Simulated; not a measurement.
## MoSe2 (P6_3/mmc): phonons up a ladder of methods

Which level is worth its cost for the vibrations of MoSe2 (P6_3/mmc)?

Main program and level: unnamed code; DFT LDA, scalar-relativistic, plane waves, PAW; PAW set soft_1, in the first sound run; inputs show where later runs differ.

**What experiment says.**

“Mn-Intercalated MoSe2 under pressure: electronic structure and vibrational characterization of a dilute magnetic semiconductor” (2019, arxiv:1906.09923) reports for MoSe2, 2H, by Raman scattering, 532 nm (pristine single-crystal platelets): Raman mode (E1g) 167.8 ± 0.6 cm⁻¹ [weak line, forbidden in backscattering from the basal plane]; Raman mode (A1g) 240.6 ± 0.6 cm⁻¹.

Most raw output is cut from this account.

The database entry behind the starting cell has ideal inner coordinates that were not refined, so it need not match the best structure at ambient conditions.

**1. The starting structure**

The structure is hexagonal, space group P6_3/mmc (No. 194). Conventional cell: a = 3.288 Å, b = 3.288 Å, c = 12.900 Å, α = 90.00°, β = 90.00°, γ = 120.00°. Mo has 6 Se at 2.49 Å nearest. Nearest to Se lie 3 Mo at 2.49 Å. Farther neighbours and most contacts between anions are not listed.

**2. Bringing the structure to rest**

Harmonic phonons are second derivatives at a point where the forces vanish, and they are wanted at zero stress, so atoms and cell are relaxed first.

input.yaml reads:

```yaml
crystal:
  lattice:
    - [3.288, 0.0, 0.0]
    - [-1.644, 2.8474915276, 0.0]
    - [0.0, 0.0, 12.9]
  atoms:
    - { symbol: Mo, position: [0.3333333333, 0.6666666667, 0.25] }
    - { symbol: Mo, position: [0.6666666667, 0.3333333333, 0.75] }
    - { symbol: Se, position: [0.3333333333, 0.6666666667, 0.625] }
    - { symbol: Se, position: [0.6666666667, 0.3333333333, 0.125] }
    - { symbol: Se, position: [0.3333333333, 0.6666666667, 0.875] }
    - { symbol: Se, position: [0.6666666667, 0.3333333333, 0.375] }
kpoints:
  mp_grid: { grid: [9, 9, 2] }
hamiltonian:
  xc: lda
  pseudopotentials: { kind: paw, paw: { folder: soft_1 }, xc_functional: pbe }
scf:
  occupations: { method: gaussian, width: 0.02 }
output:
  forces: true
  stress: true
  eigenvalues: true
relax:
  adjacent_minimum: "off"
  f_tol: 0.005
  max_steps: 80
  cell: { stress_tol: 0.05 }
```

Launch:

```bash
$ dft run input.yaml --threads 4 --pin off --max-ram 16384MiB --backend cpu --events-out ev --progress --plain --runs-dir out
```

Wall time 17 s (4 threads of Arm Neoverse V1, shared host); peak memory 0.54 GiB.

Step by step:

```tsv
step	energy less that of the first step (eV)	largest force component (eV/Å)	pressure (GPa)	volume (Å³)
1	0.0000	0.5783	0.56	120.78
2	0.3183	0.9923	2.83	106.85
3	-0.0584	0.2097	-1.88	118.05
4	-0.0679	0.0135	0.26	116.24
5	-0.0682	0.0007	0.00	116.40
6*	-0.0675	0.0005	0.00	116.40
```

Relaxation steps marked * repeat the geometry before them on a plane-wave basis chosen anew for their cell, so energy and pressure can jump there. Relaxation step 2 was tried and not accepted.

Forces are held to the 24 operations that the run works with; a distortion that breaks them can't arise in this run.

```tsv
conventional cell, symmetrised	before	after	change
a (Å)	3.288	3.248	-1.2 %
b (Å)	3.288	3.248	-1.2 %
c (Å)	12.900	12.738	-1.3 %
volume (Å³/atom)	20.13	19.40	-3.6 %
```

The atoms that moved most (Å, as changes of fractional coordinates times the final cell):

```tsv
atom	dx	dy	dz	length
Se5	0.000	0.000	0.065	0.065
Se6	0.000	0.000	0.065	0.065
Se4	0.000	0.000	-0.065	0.065
Se3	0.000	0.000	-0.065	0.065
```

This step gave:

- pressure: -0.004380 GPa
- gap on the k-mesh: 0.8406 eV
- volume per atom: 19.40 Å³
- direct gap on mesh: 1.517 eV

In this step the volume went from 20.13 to 19.40 Å³/atom.

**3. Tight relaxation, k-mesh 9×9×2**

Phonons need a cell at rest on their own settings, so the relaxation is repeated with tight tolerances on forces and stress on the k mesh and occupations of the first response run.

input.yaml, the sections that differ from step 2:

```yaml
crystal:
  lattice:
    - [3.2482716711, 0.0, 0.0]
    - [-1.6241358356, 2.8130857856, 0.0]
    - [0.0, 0.0, 12.738249482]
  atoms:
    - { symbol: Mo, position: [0.3333333333, 0.6666666667, 0.25] }
    - { symbol: Mo, position: [0.6666666667, 0.3333333333, 0.75] }
    - { symbol: Se, position: [0.3333333333, 0.6666666667, 0.6198991912] }
    - { symbol: Se, position: [0.6666666667, 0.3333333333, 0.1198991912] }
    - { symbol: Se, position: [0.3333333333, 0.6666666667, 0.8801008088] }
    - { symbol: Se, position: [0.6666666667, 0.3333333333, 0.3801008088] }
scf:
  occupations: { method: fixed }
relax:
  adjacent_minimum: "off"
  f_tol: 0.001
  max_steps: 60
  cell: { stress_tol: 0.01 }
# kpoints, hamiltonian, output: as in step 2
```

It took 9.7 s on 4 threads; peak memory 0.52 GiB; 37 s of CPU time.

Little changed from the start: no atom moved by 0.005 Å and no cell edge by 0.1 %.

Numbers from this step:

| Item | Value |
| --- | --- |
| pressure | -0.002146 GPa |
| gap on the k-mesh | 0.8423 eV |
| direct gap on mesh | 1.518 eV |

The largest force component left is 0.38 meV/Å and the pressure is -0.002 GPa, within the tolerances set. The cell now holds 19.40 Å³/atom.

**4. A first phonon run**

The phonons are first tried on the mesh that the gap suggested.

input.yaml, the sections that differ from step 3:

```yaml
crystal:
  lattice:
    - [3.2481580251, 0.0, 0.0]
    - [-1.6240790126, 2.8129873652, 0.0]
    - [0.0, 0.0, 12.7421843142]
  atoms:
    - { symbol: Mo, position: [0.3333333333, 0.6666666667, 0.25] }
    - { symbol: Mo, position: [0.6666666667, 0.3333333333, 0.75] }
    - { symbol: Se, position: [0.3333333333, 0.6666666667, 0.6199373667] }
    - { symbol: Se, position: [0.6666666667, 0.3333333333, 0.1199373667] }
    - { symbol: Se, position: [0.3333333333, 0.6666666667, 0.8800626333] }
    - { symbol: Se, position: [0.6666666667, 0.3333333333, 0.3800626333] }
output:
  eigenvalues: true
phonons:
  method: dfpt
  dielectric: true
  rigid_motions: translations
# kpoints, hamiltonian, scf: as in step 3
# relax: removed
```

Elapsed: 2.3 min, on 4 threads; peak memory 1.6 GiB; 8.6 min of CPU time.

Numbers from this step:

| Item | Value |
| --- | --- |
| sum-rule residual before enforcement | 2.00e-4 eV/Å² |
| miss of the charge sum rule | 0.02197 e |
| estimated error of the dielectric tensor | 0.09088 |
| estimated error of the Born charges | 0.02418 e |
| point group | 6/mmm |
| highest optical mode at the zone centre (no LO-TO term) | 356.7 cm⁻¹ |
| lowest optical zone-centre mode | 28.61 cm⁻¹ |
| mean high-frequency dielectric constant | 14.10 |
| largest Born charge (third of the trace) | -1.636 e |
| mean static dielectric constant | 14.55 |
| top of the zone-centre spectrum with the field | 356.7 cm⁻¹ |

The highest optical mode at Γ without the field comes at 356.7 cm⁻¹, but the log warns of the mesh: “the force constants stand on the 9×9×2 k-mesh, whose period is 12.61 times the interband length at k = (0.0000, 0.2222, 0.0000), direct gap 2.305 eV, under 14: take them and everything formed from them as unconverged”.

**5. Tight relaxation, k-mesh 12×12×3**

The k mesh is raised to 12×12×3 since a zone-centre run on the first mesh warned that it was too coarse for the force constants, and the cell is relaxed again on it.

Edit input.yaml of step 4 so:

```diff
@@ -13,3 +13,3 @@
 kpoints:
-  mp_grid: { grid: [9, 9, 2] }
+  mp_grid: { grid: [12, 12, 3] }
 hamiltonian:
@@ -20,6 +20,9 @@
 output:
+  forces: true
+  stress: true
   eigenvalues: true
-phonons:
-  method: dfpt
-  dielectric: true
-  rigid_motions: translations
+relax:
+  adjacent_minimum: "off"
+  f_tol: 0.001
+  max_steps: 60
+  cell: { stress_tol: 0.01 }
```

Run time: 8.5 s. Hardware: 4 threads; peak memory 0.56 GiB; 33 s of CPU time.

Little changed from the start: no atom moved by 0.005 Å and no cell edge by 0.1 %.

This step gave:

```
pressure          : -0.005775 GPa
gap on the k-mesh : 0.7595 eV
```

The largest force component left is 0.62 meV/Å and the pressure is -0.006 GPa, within the tolerances set. The cell now holds 19.40 Å³/atom.

**6. Phonons at this level, spin none, level LDA, PAW; PAW set soft 1**

Phonons at the base level, against which the other rungs are read.

Edit input.yaml of step 5 so:

```diff
@@ -20,9 +20,6 @@
 output:
-  forces: true
-  stress: true
   eigenvalues: true
-relax:
-  adjacent_minimum: "off"
-  f_tol: 0.001
-  max_steps: 60
-  cell: { stress_tol: 0.01 }
+phonons:
+  method: dfpt
+  dielectric: true
+  rigid_motions: translations
```

Run time: 4.2 min. Hardware: 4 threads; peak memory 3 GiB; 16 min of CPU time.

This step gave:

| Property | Result |
| --- | --- |
| sum-rule residual before enforcement | 2.59e-4 eV/Å² |
| miss of the charge sum rule | 0.01953 e |
| estimated error of the dielectric tensor | 0.09763 |
| estimated error of the Born charges | 0.02345 e |

Without the LO-TO term. Patterns of degenerate modes are one choice out of their space. The modes at Γ (shares of kinetic energy by element, %):

```tsv
mode	frequency (cm⁻¹)	symmetry	Mo %	Se %
1	0.0	acoustic	38	62
2	0.0	acoustic	38	62
3	0.0	acoustic	38	62
4	28.6	E2g	38	62
5	28.6	E2g	38	62
6	44.6	B1g	38	62
7	169.5	E2u	0	100
8	169.5	E2u	0	100
9	171.2	E1g	0	100
10	171.2	E1g	0	100
11	243.3	B2u	0	100
12	246.4	A1g	0	100
13	289.3	E2g	62	38
14	289.3	E2g	62	38
15	289.5	E1u	62	38
16	289.5	E1u	62	38
17	353.2	A2u	62	38
18	356.7	B1g	62	38
```

Displacements in mode 5 (28.6 cm⁻¹), the largest set to 1:
```
Mo1  0.00 -1.00  0.00
Mo2  0.00  1.00  0.00
Se3  0.00  1.00  0.00
Se4  0.00 -1.00  0.00
Se5  0.00  1.00  0.00
Se6  0.00 -1.00  0.00
```

Displacements in mode 8 (169.5 cm⁻¹), the largest set to 1:
```
Mo1  0.00  0.00  0.00
Mo2  0.00  0.00  0.00
Se3  0.00  1.00  0.00
Se4  0.00 -1.00  0.00
Se5  0.00 -1.00  0.00
Se6  0.00  1.00  0.00
```

Optical modes at the zone centre, without and with the macroscopic field of the longitudinal modes; each column is sorted by frequency, so a row need not hold one and the same mode. Modes with and without the field, by row:

```tsv
rank among optical modes	no field (cm⁻¹)	q along (1, 0, 0) (cm⁻¹)	q along (0, 0, 1) (cm⁻¹)
1	28.6	28.6	28.6
2	28.6	28.6	28.6
3	44.6	44.6	44.6
4	169.5	169.5	169.5
5	169.5	169.5	169.5
6	171.2	171.2	171.2
7	171.2	171.2	171.2
8	243.3	243.3	243.3
9	246.4	246.4	246.4
10	289.3	289.3	289.3
11	289.3	289.3	289.3
12	289.5	289.5	289.5
13	289.5	294.6	289.5
14	353.2	353.2	356.2
15	356.7	356.7	356.7
```

High-frequency dielectric tensor:

```
16.75  0.00  0.00
 0.00 16.75  0.00
 0.00  0.00  8.80
```

Born charge (rows field, columns displacement) (e), principal values of the symmetric part by kind of site:

```tsv
atom	atoms with these values	low	middle	high	mean
Mo1	2	-1.87	-1.87	-1.16	-1.64
Se3	4	0.58	0.94	0.94	0.82
```

In full for Mo1:

```
-1.87  0.00  0.00
 0.00 -1.87  0.00
 0.00  0.00 -1.16
```

Transverse modes. Lines of the infrared spectrum (strongest = 100):

```tsv
position (cm⁻¹)	relative intensity
29	0.0
45	0.0
170	0.0
171	0.0
243	0.0
246	0.0
289	0.0
290	100
353	19
357	0.0
```

The highest optical mode at Γ without the field is now 356.7 cm⁻¹, -0.1 cm⁻¹ against the first mesh.

The highest mode in this list at Γ, 356.7 cm⁻¹, has its largest share on Mo (62 % of the kinetic energy). The principal values of the high-frequency dielectric tensor are 8.80, 16.75 and 16.75.

**7. Relaxation at the next level, spin none, level PBE, PAW; PAW set soft 1**

PBE is the common GGA; it tends to give cells a little large. The cell is relaxed at this level first, starting from the base cell; the level goes from LDA, PAW; PAW set soft_1 to PBE, PAW; PAW set soft_1.

This step: DFT PBE, scalar-relativistic, plane waves, PAW; PAW set soft_1.

input.yaml, the sections that differ from step 6:

```yaml
hamiltonian:
  xc: pbe
  pseudopotentials: { kind: paw, paw: { folder: soft_1 } }
output:
  forces: true
  stress: true
  eigenvalues: true
relax:
  adjacent_minimum: "off"
  f_tol: 0.001
  max_steps: 60
  cell: { stress_tol: 0.01 }
# crystal, kpoints, scf: as in step 6
# phonons: removed
```

It took 1.8 min on 4 threads; peak memory 0.64 GiB.

Relaxation path (22 of 24):

```tsv
step	energy less that of the first step (eV)	largest force component (eV/Å)	pressure (GPa)	volume (Å³)
1	0.0000	0.4789	7.79	116.43
2	-0.1251	0.0382	-2.51	134.38
3	-0.2303	0.0414	0.05	131.47
4	-0.2390	0.0247	0.41	132.61
5	-0.2430	0.0083	0.29	134.76
6	-0.2443	0.0054	0.00	136.65
8	-0.2443	0.0012	0.01	136.83
9	-0.2443	0.0010	0.00	137.36
10	-0.2443	0.0001	0.00	137.34
11*	-0.2513	0.0020	0.06	137.34
12	-0.2525	0.0020	0.04	138.86
13	-0.2534	0.0193	0.10	142.01
14	-0.2535	0.0065	0.02	143.41
15	-0.2534	0.0022	0.02	144.15
16	-0.2534	0.0001	0.00	144.24
17	-0.2534	0.0015	0.00	144.49
19*	-0.2544	0.0015	-0.01	144.46
20	-0.2517	0.1482	0.62	144.46
21	-0.2544	0.0214	0.09	144.46
22	-0.2544	0.0032	0.01	144.46
23	-0.2544	0.0002	0.00	144.46
24*	-0.2544	0.0002	0.00	144.46
```

Relaxation steps marked * repeat the geometry before them on a plane-wave basis chosen anew for their cell, so energy and pressure can jump there. Other such steps can lie between the rows shown. Relaxation steps 7, 20, 21, 22 were tried and not accepted.

Forces are held to the 24 operations that the run works with; a distortion that breaks them can't arise in this run.

```tsv
cell as run	before	after	change
a (Å)	3.248	3.320	+2.2 %
b (Å)	3.248	3.320	+2.2 %
c (Å)	12.742	15.130	+18.7 %
volume (Å³/atom)	19.40	24.08	+24.1 %
```

The atoms that moved most (Å, as changes of fractional coordinates times the final cell):

```tsv
atom	dx	dy	dz	length
Se5	0.000	0.000	-0.299	0.299
Se6	0.000	0.000	-0.299	0.299
Se4	0.000	0.000	0.299	0.299
Se3	0.000	0.000	0.299	0.299
```

Numbers from this step:

```yaml
pressure: 0.001855 GPa
gap_on_the_k_mesh: 1.426 eV
volume_per_atom: 24.08 Å³
direct_gap_on_mesh: 1.429 eV
```

The volume is 24.08 Å³/atom, +24.1 % against the base level.

**8. Phonons at this level, spin none, level PBE, PAW; PAW set soft 1**

Phonons at this level's own cell.

input.yaml reads:

```yaml
crystal:
  lattice:
    - [3.320413774, 0.0, 0.0]
    - [-1.660206887, 2.8755626794, 0.0]
    - [0.0, 0.0, 15.1302744466]
  atoms:
    - { symbol: Mo, position: [0.3333333333, 0.6666666667, 0.25] }
    - { symbol: Mo, position: [0.6666666667, 0.3333333333, 0.75] }
    - { symbol: Se, position: [0.3333333333, 0.6666666667, 0.639708213] }
    - { symbol: Se, position: [0.6666666667, 0.3333333333, 0.139708213] }
    - { symbol: Se, position: [0.3333333333, 0.6666666667, 0.860291787] }
    - { symbol: Se, position: [0.6666666667, 0.3333333333, 0.360291787] }
kpoints:
  mp_grid: { grid: [12, 12, 3] }
hamiltonian:
  xc: pbe
  pseudopotentials: { kind: paw, paw: { folder: soft_1 } }
scf:
  occupations: { method: fixed }
output:
  eigenvalues: true
phonons:
  method: dfpt
  dielectric: true
  rigid_motions: translations
  raman: true
```

Wall time 15 min (4 threads); peak memory 4.1 GiB.

The run was cut off at the time limit after its SCF cycle had converged; no result of it is taken.

The program's message: “Warning:”

**9. Relaxation at the next level, spin none, level PBE+D3(BJ), PAW; PAW set soft 1**

PBE is the common GGA; it tends to give cells a little large. A dispersion correction is added, which pulls weakly bound parts together and so changes the cell and the soft modes. The cell is relaxed at this level first, starting from the base cell; the level goes from LDA, PAW; PAW set soft_1 to PBE+D3(BJ), PAW; PAW set soft_1. More than one thing changes, so a shift can't be laid on one alone.

This step: DFT PBE+D3(BJ), scalar-relativistic, plane waves, PAW; PAW set soft_1.

input.yaml reads:

```yaml
crystal:
  lattice:
    - [3.2481580251, 0.0, 0.0]
    - [-1.6240790126, 2.8129873652, 0.0]
    - [0.0, 0.0, 12.7421843142]
  atoms:
    - { symbol: Mo, position: [0.3333333333, 0.6666666667, 0.25] }
    - { symbol: Mo, position: [0.6666666667, 0.3333333333, 0.75] }
    - { symbol: Se, position: [0.3333333333, 0.6666666667, 0.6199373667] }
    - { symbol: Se, position: [0.6666666667, 0.3333333333, 0.1199373667] }
    - { symbol: Se, position: [0.3333333333, 0.6666666667, 0.8800626333] }
    - { symbol: Se, position: [0.6666666667, 0.3333333333, 0.3800626333] }
kpoints:
  mp_grid: { grid: [12, 12, 3] }
hamiltonian:
  xc: pbe
  dispersion: d3bj
  pseudopotentials: { kind: paw, paw: { folder: soft_1 } }
scf:
  occupations: { method: fixed }
output:
  forces: true
  stress: true
  eigenvalues: true
  write_density: true
  write_potential: true
  elf: true
  volumetric_format: npy
relax:
  adjacent_minimum: "off"
  f_tol: 0.001
  max_steps: 60
  cell: { stress_tol: 0.01 }
```

The job ended after 30 s (4 threads; peak memory 0.6 GiB; 1.9 min of CPU time).

The steps of the relaxation:

```tsv
step	energy less that of the first step (eV)	largest force component (eV/Å)	pressure (GPa)	volume (Å³)
1	0.0000	0.4792	3.70	116.43
2	-0.0131	0.3201	-2.54	119.49
3	-0.0375	0.0452	-0.15	118.34
4	-0.0375	0.0297	0.00	118.65
5	-0.0378	0.0007	0.00	118.37
6	-0.0378	0.0003	0.00	118.38
7*	-0.0381	0.0004	0.00	118.38
```

Relaxation steps marked * repeat the geometry before them on a plane-wave basis chosen anew for their cell, so energy and pressure can jump there.

The run keeps the 24 symmetry operations that it works with, so distortions that break them were not tested.

```tsv
conventional cell, symmetrised	before	after	change
a (Å)	3.248	3.277	+0.9 %
b (Å)	3.248	3.277	+0.9 %
c (Å)	12.742	12.729	-0.1 %
volume (Å³/atom)	19.40	19.73	+1.7 %
```

The atoms that moved most (Å, as changes of fractional coordinates times the final cell):

```tsv
atom	dx	dy	dz	length
Se3	0.000	0.000	-0.018	0.018
Se4	0.000	0.000	-0.018	0.018
Se5	0.000	0.000	0.018	0.018
Se6	0.000	0.000	0.018	0.018
```

Final coordinates:

```xyz
6
Lattice="3.2769 0.0000 0.0000 -1.6385 2.8379 0.0000 0.0000 0.0000 12.7294" Properties=species:S:1:pos:R:3 pbc="T T T"
Mo    0.0000    1.8919    3.1823
Mo    1.6385    0.9460    9.5470
Se    0.0000    1.8919    7.8731
Se    1.6385    0.9460    1.5084
Se    0.0000    1.8919   11.2210
Se    1.6385    0.9460    4.8563
```

The volume is 19.73 Å³/atom, +1.7 % against the base level.

The cell grew by 1.7 % in volume. First to last step the energy falls by 0.038 eV, across changes of basis; the largest move, 0.018 Å, is that of Se3 and 3 other atoms alike.

**10. Phonons at this level, spin none, level PBE+D3(BJ), PAW; PAW set soft 1**

input.yaml, the sections that differ from step 9:

```yaml
crystal:
  lattice:
    - [3.2769230914, 0.0, 0.0]
    - [-1.6384615457, 2.8378986434, 0.0]
    - [0.0, 0.0, 12.7293868783]
  atoms:
    - { symbol: Mo, position: [0.3333333333, 0.6666666667, 0.25] }
    - { symbol: Mo, position: [0.6666666667, 0.3333333333, 0.75] }
    - { symbol: Se, position: [0.3333333333, 0.6666666667, 0.618496541] }
    - { symbol: Se, position: [0.6666666667, 0.3333333333, 0.118496541] }
    - { symbol: Se, position: [0.3333333333, 0.6666666667, 0.881503459] }
    - { symbol: Se, position: [0.6666666667, 0.3333333333, 0.381503459] }
output:
  eigenvalues: true
phonons:
  method: dfpt
  dielectric: true
  rigid_motions: translations
# kpoints, hamiltonian, scf: as in step 9
# relax: removed
```

Elapsed: 4.3 min, on 4 threads; peak memory 3.2 GiB.

The highest optical mode at the zone centre (no LO-TO term) is 350.0 cm⁻¹, -6.7 cm⁻¹ against the base run, at a volume +1.7 % from the base. Acoustic zeros apart, the lowest mode solved is real, 30.1 cm⁻¹.

(Continued in part 2 of 2.)

[Logs are printed without paths, hosts, clocks, repeated set-up lines and the standing remarks that a program may print on its own settings, such as how far it seeks lower states.]

[Hosts, paths, dates, database ids (printed as entryN), source tags and the programs' standing remarks are cut or masked in the printed files.]
